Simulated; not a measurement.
# HfC (Fm-3m): energy less the reference against strain, fitted and tested on a withheld row

The database entry behind the starting cell differs from later determinations by our own check (about 0.2 % long), so it need not match the best structure at ambient conditions.

System: HfC (Fm-3m), 1 C and 1 Hf in the cell. From the study “HfC (Fm-3m): modes against uniaxial strain along [110]”.

Method: DFT LDA, scalar-relativistic, plane waves, PAW; PAW set soft_1. Settings shared by all rows: cutoff 420 eV. Spin-orbit coupling is left out, which can matter for the heavy elements here. The PAW files were made for PBE; the program adapts parts of them to the functional of the run, but their partial waves stay those of PBE, an approximation that was not tested in this session. Only the zone centre was solved, so an instability at another wavevector cannot show here.

Stress is positive in compression; energies are extrapolated to zero smearing, and E0 is that at rest; the edges not held and the atoms are relaxed in each cell; all runs use 16×16×16 k points and Methfessel-Paxton smearing of 0.2 eV.

Computed values, one withheld:

```csv
strain (%),energy less the reference (meV/atom)
-4,28.67
-3,15.83
-2,6.90
-1,?
0,0.00
1,1.64
2,6.50
3,14.52
4,25.56
```

What energy less the reference should the row at strain = -1 % hold? Fit a suitable law to the other rows.

**Law.** Counted from rest, the energy starts with the square of the strain, and a cubic term holds the first anharmonic part. In symbols, E = c2 x² + c3 x³, x in %, with energy less the reference in meV/atom.

**Fit.** Least squares on 7 rows gives c2 = 1.6918 and c3 = -0.024303.

```
strain (%)  computed     fit  computed − fit
        -4     28.67  28.624           0.046
        -3     15.83  15.882          -0.052
        -2      6.90   6.962          -0.062
         1      1.64   1.667          -0.027
         2      6.50   6.573          -0.073
         3     14.52  14.570          -0.050
         4     25.56  25.513           0.047
```

The cubic term is negative, so stretching costs less than compression of the same size.

**Prediction.** At strain = -1 % the law predicts 1.716 meV/atom. The computed value is 1.69 meV/atom, 0.026 below the prediction. The row lies between fitted rows, so this is an interpolation. The miss is smaller than the rms residual of the fit, 0.053.

Measured cost of this study's runs, whether or not they are used above (LDA, HfC, 2 atoms, cutoff 420 eV), all on 4 threads of Arm Neoverse V1, shared host:

| run | k-mesh | runs | wall time |
| --- | --- | --- | --- |
| cell relaxation | 8×8×8 | 1 | 2 s |
| cell relaxation | 16×16×16 | 10 | 2.9 to 36 s each |
| DFPT phonons | 16×16×16 | 9 | 15 to 63 s each |

[Logs are printed without paths, hosts, clocks, repeated set-up lines and the standing remarks that a program may print on its own settings, such as how far it seeks lower states.]

[Hosts, paths, dates, database ids (printed as entryN), source tags and the programs' standing remarks are cut or masked in the printed files.]
